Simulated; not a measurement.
# How fast states decay through Ag2S, part 2 of 2

Aim: the decay constants that govern tunnelling through Ag2S.

PBE DFT, plane waves, PAW files (the session's first sound run).

So far. Step 5 (Band edges at another level): The searched edges give 1.13 eV, under the 1.15 eV of the mesh, which misses an edge. Step 6 (Complex bands at another level): At the listed wavevectors the last open channel is at -0.04 eV and the next at +1.16 eV on the grid.

**7. The same cell, other settings**

This step: PBE DFT, plane waves, PAW files; complex bands by layer matching along the plane's normal; changed: output.transmission.e_range = [-0.5, 0.5], output.transmission.de = 0.035, output.transmission.temperature = 600.0.

This run repeats an earlier one, its twin (the complex run, plane (001)), with three settings changed (output.transmission.e_range, output.transmission.de, output.transmission.temperature; files written aside). It is meant to test what the energy window and step decide and how the leads' temperature enters. Where the input is shown as a difference, that is against the step before, not the twin.

input.yaml reads:

```yaml
crystal:
  lattice:
    - [4.241457, 0.0, 0.0]
    - [1.570822, 3.963611, 0.0]
    - [-0.054, -0.101361, 7.67879]
  atoms:
    - { symbol: Ag, position: [0.236539, 0.279415, 0.73929] }
    - { symbol: Ag, position: [0.630483, 0.678647, 0.971102] }
    - { symbol: Ag, position: [0.845747, 0.880805, 0.506593] }
    - { symbol: Ag, position: [0.244847, 0.285535, 0.238191] }
    - { symbol: S, position: [0.456639, 0.489019, 0.492555] }
    - { symbol: S, position: [0.023245, 0.07408, 0.989771] }
kpoints:
  mp_grid: { grid: [6, 6, 3] }
scf:
  occupations: { method: fixed }
hamiltonian:
  xc: pbe
output:
  eigenvalues: true
  transmission:
    leads: [[0, 0]]
    kpoints: [[0.0, 0.0], [0.0547, 0.0547], [0.0, -0.5]]
    e_range: [-0.5, 0.5]
    de: 0.035
    temperature: 600.0
```

Command:

```sh
$ dft run input.yaml --threads 2 --pin off --max-ram 4096MiB --backend cpu --events-out ev --progress --plain --runs-dir out
```

Run time: 28 s. Hardware: 2 threads of Intel Xeon Platinum 8488C (Sapphire Rapids), shared host; peak memory 0.57 GiB.

Numbers from this step:

```
free energy                         : -32166.6788 eV
Fermi energy                        : 9.675 eV
gap on the k-mesh                   : 1.332 eV
level to which the leads are filled : 0.6660 eV from the Fermi level
```

K parallel (0, 0); values up to 1.5 1/Å, a degenerate pair printed once or twice; energies at which all values exceed this have no row. The Im kz of the slowest decaying states by energy, zero at the highest filled level on the SCF mesh:

```csv
energy (eV),decay 1 (Å⁻¹),decay 2 (Å⁻¹),decay 3 (Å⁻¹),decay 4 (Å⁻¹)
-0.500,0.0350,0.183,0.398,0.996
-0.430,0.0478,0.106,0.393,1.00
-0.360,0.00627,0.387,1.00,1.17
-0.290,0.382,1.01,1.18,1.33
-0.220,0.377,1.01,1.20,1.32
-0.150,0.113,0.371,1.01,1.21
-0.080,0.127,0.365,1.02,1.22
-0.010,0.114,0.167,0.359,1.02
0.060,0.195,0.201,0.353,1.02
0.130,0.216,0.259,0.346,1.02
0.200,0.233,0.306,0.339,1.03
0.270,0.247,0.331,0.345,1.03
0.340,0.259,0.323,0.380,1.03
0.410,0.269,0.314,0.412,1.03
0.480,0.278,0.304,0.441,1.03
```

K parallel (0, 0). The Re kz of states that move upwards by energy, zero at the highest filled level on the SCF mesh:

```csv
energy (eV),channel 1 (Å⁻¹),channel 2 (Å⁻¹),channel 3 (Å⁻¹)
-0.500,0.158,-,-
-0.465,0.173,-,-
-0.430,0.189,-,-
-0.395,0.0284,0.206,-
-0.360,0.117,0.226,-
-0.325,-0.359,0.164,0.248
-0.290,-0.329,0.201,0.277
-0.255,-0.306,0.233,0.310
-0.220,-0.274,0.263,0.381
-0.185,-0.244,0.295,-
-0.150,-0.211,0.339,-
-0.115,-0.172,-,-
-0.080,-0.123,-,-
-0.045,-0.0304,-,-
-0.010,-,-,-
0.025,-,-,-
0.060,-,-,-
0.095,-,-,-
0.130,-,-,-
0.165,-,-,-
0.200,-,-,-
0.235,-,-,-
0.270,-,-,-
0.305,-,-,-
0.340,-,-,-
0.375,-,-,-
0.410,-,-,-
0.445,-,-,-
0.480,-,-,-
```

K parallel (0.0547, 0.0547); values up to 1.5 1/Å, a degenerate pair printed once or twice; energies at which all values exceed this have no row. Im kz of the slowest decaying states against energy, zero at the highest filled level on the SCF mesh:

```csv
energy (eV),decay 1 (Å⁻¹),decay 2 (Å⁻¹),decay 3 (Å⁻¹),decay 4 (Å⁻¹)
-0.500,0.0446,0.193,0.387,0.974
-0.465,0.0485,0.164,0.384,0.976
-0.430,0.0439,0.126,0.382,0.979
-0.395,0.0251,0.0630,0.379,0.981
-0.360,0.377,0.983,1.01,1.18
-0.290,0.372,0.987,1.01,1.19
-0.255,0.00739,0.0573,0.369,0.990
-0.220,0.0903,0.367,0.991,1.02
-0.185,0.0513,0.123,0.364,0.993
-0.150,0.107,0.146,0.361,0.995
-0.115,0.139,0.166,0.359,0.997
-0.080,0.162,0.181,0.356,0.999
-0.045,0.0885,0.182,0.195,0.353
-0.010,0.147,0.198,0.207,0.350
0.025,0.188,0.211,0.218,0.346
0.060,0.220,0.223,0.228,0.343
0.095,0.234,0.237,0.249,0.340
0.130,0.244,0.245,0.274,0.336
0.165,0.253,0.253,0.297,0.332
0.200,0.260,0.260,0.318,0.328
0.235,0.267,0.268,0.325,0.337
0.270,0.273,0.274,0.321,0.355
0.340,0.284,0.286,0.313,0.389
0.375,0.288,0.291,0.308,0.405
0.410,0.293,0.296,0.304,0.419
0.445,0.297,0.299,0.300,0.434
0.480,0.294,0.301,0.304,0.448
```

K parallel (0, -0.5); values up to 1.5 1/Å, a degenerate pair printed once or twice; energies at which all values exceed this have no row. The Im kz of the slowest decaying states by energy, zero at the highest filled level on the SCF mesh:

```csv
energy (eV),decay 1 (Å⁻¹),decay 2 (Å⁻¹),decay 3 (Å⁻¹),decay 4 (Å⁻¹)
-0.500,0.0744,0.245,0.326,0.863
-0.430,0.247,0.366,0.878,1.08
-0.360,0.248,0.390,0.892,1.09
-0.290,0.248,0.407,0.906,1.10
-0.220,0.0184,0.246,0.421,0.921
-0.150,0.242,0.431,0.935,1.11
-0.080,0.236,0.440,0.949,1.10
-0.010,0.230,0.448,0.963,1.10
0.060,0.190,0.229,0.454,0.977
0.130,0.229,0.268,0.459,0.991
0.200,0.229,0.320,0.464,1.00
0.270,0.229,0.360,0.469,1.02
0.340,0.228,0.393,0.475,1.03
0.410,0.226,0.417,0.483,1.04
0.480,0.223,0.434,0.496,1.06
```

**8. Outcome**

```json
{
 "band gap": "1.28 eV",
 "least decay constant at mid-gap, normal to (001)": "0.211 Å⁻¹",
 "least decay constant on a mesh, normal to (001)": "0.214 Å⁻¹",
 "least decay constant, LDA": "0.253 Å⁻¹"
}
```

In words: With PBE, the slowest decay at the wavevectors tried is κ = 0.211 Å⁻¹, normal to (001). Through such a film the transmission near mid-gap falls as exp(−2κd), a factor of ten every 5.4 Å. A free electron under a barrier of half the gap would need a mass of 0.27 mₑ to decay at this rate. The slowest decay isn't at the zone centre. With LDA the gap goes from 1.28 to 1.13 eV and the decay constant, over the first 2 listed wavevectors (which shift with the band edges), from 0.262 to 0.253 Å⁻¹. A semilocal functional narrows gaps, so real decay constants are likely larger.

[Logs are printed without paths, hosts, clocks, repeated set-up lines and the standing remarks that a program may print on its own settings, such as how far it seeks lower states.]

[Hosts, paths, dates, database ids (printed as entryN), source tags and the programs' standing remarks are cut or masked in the printed files.]
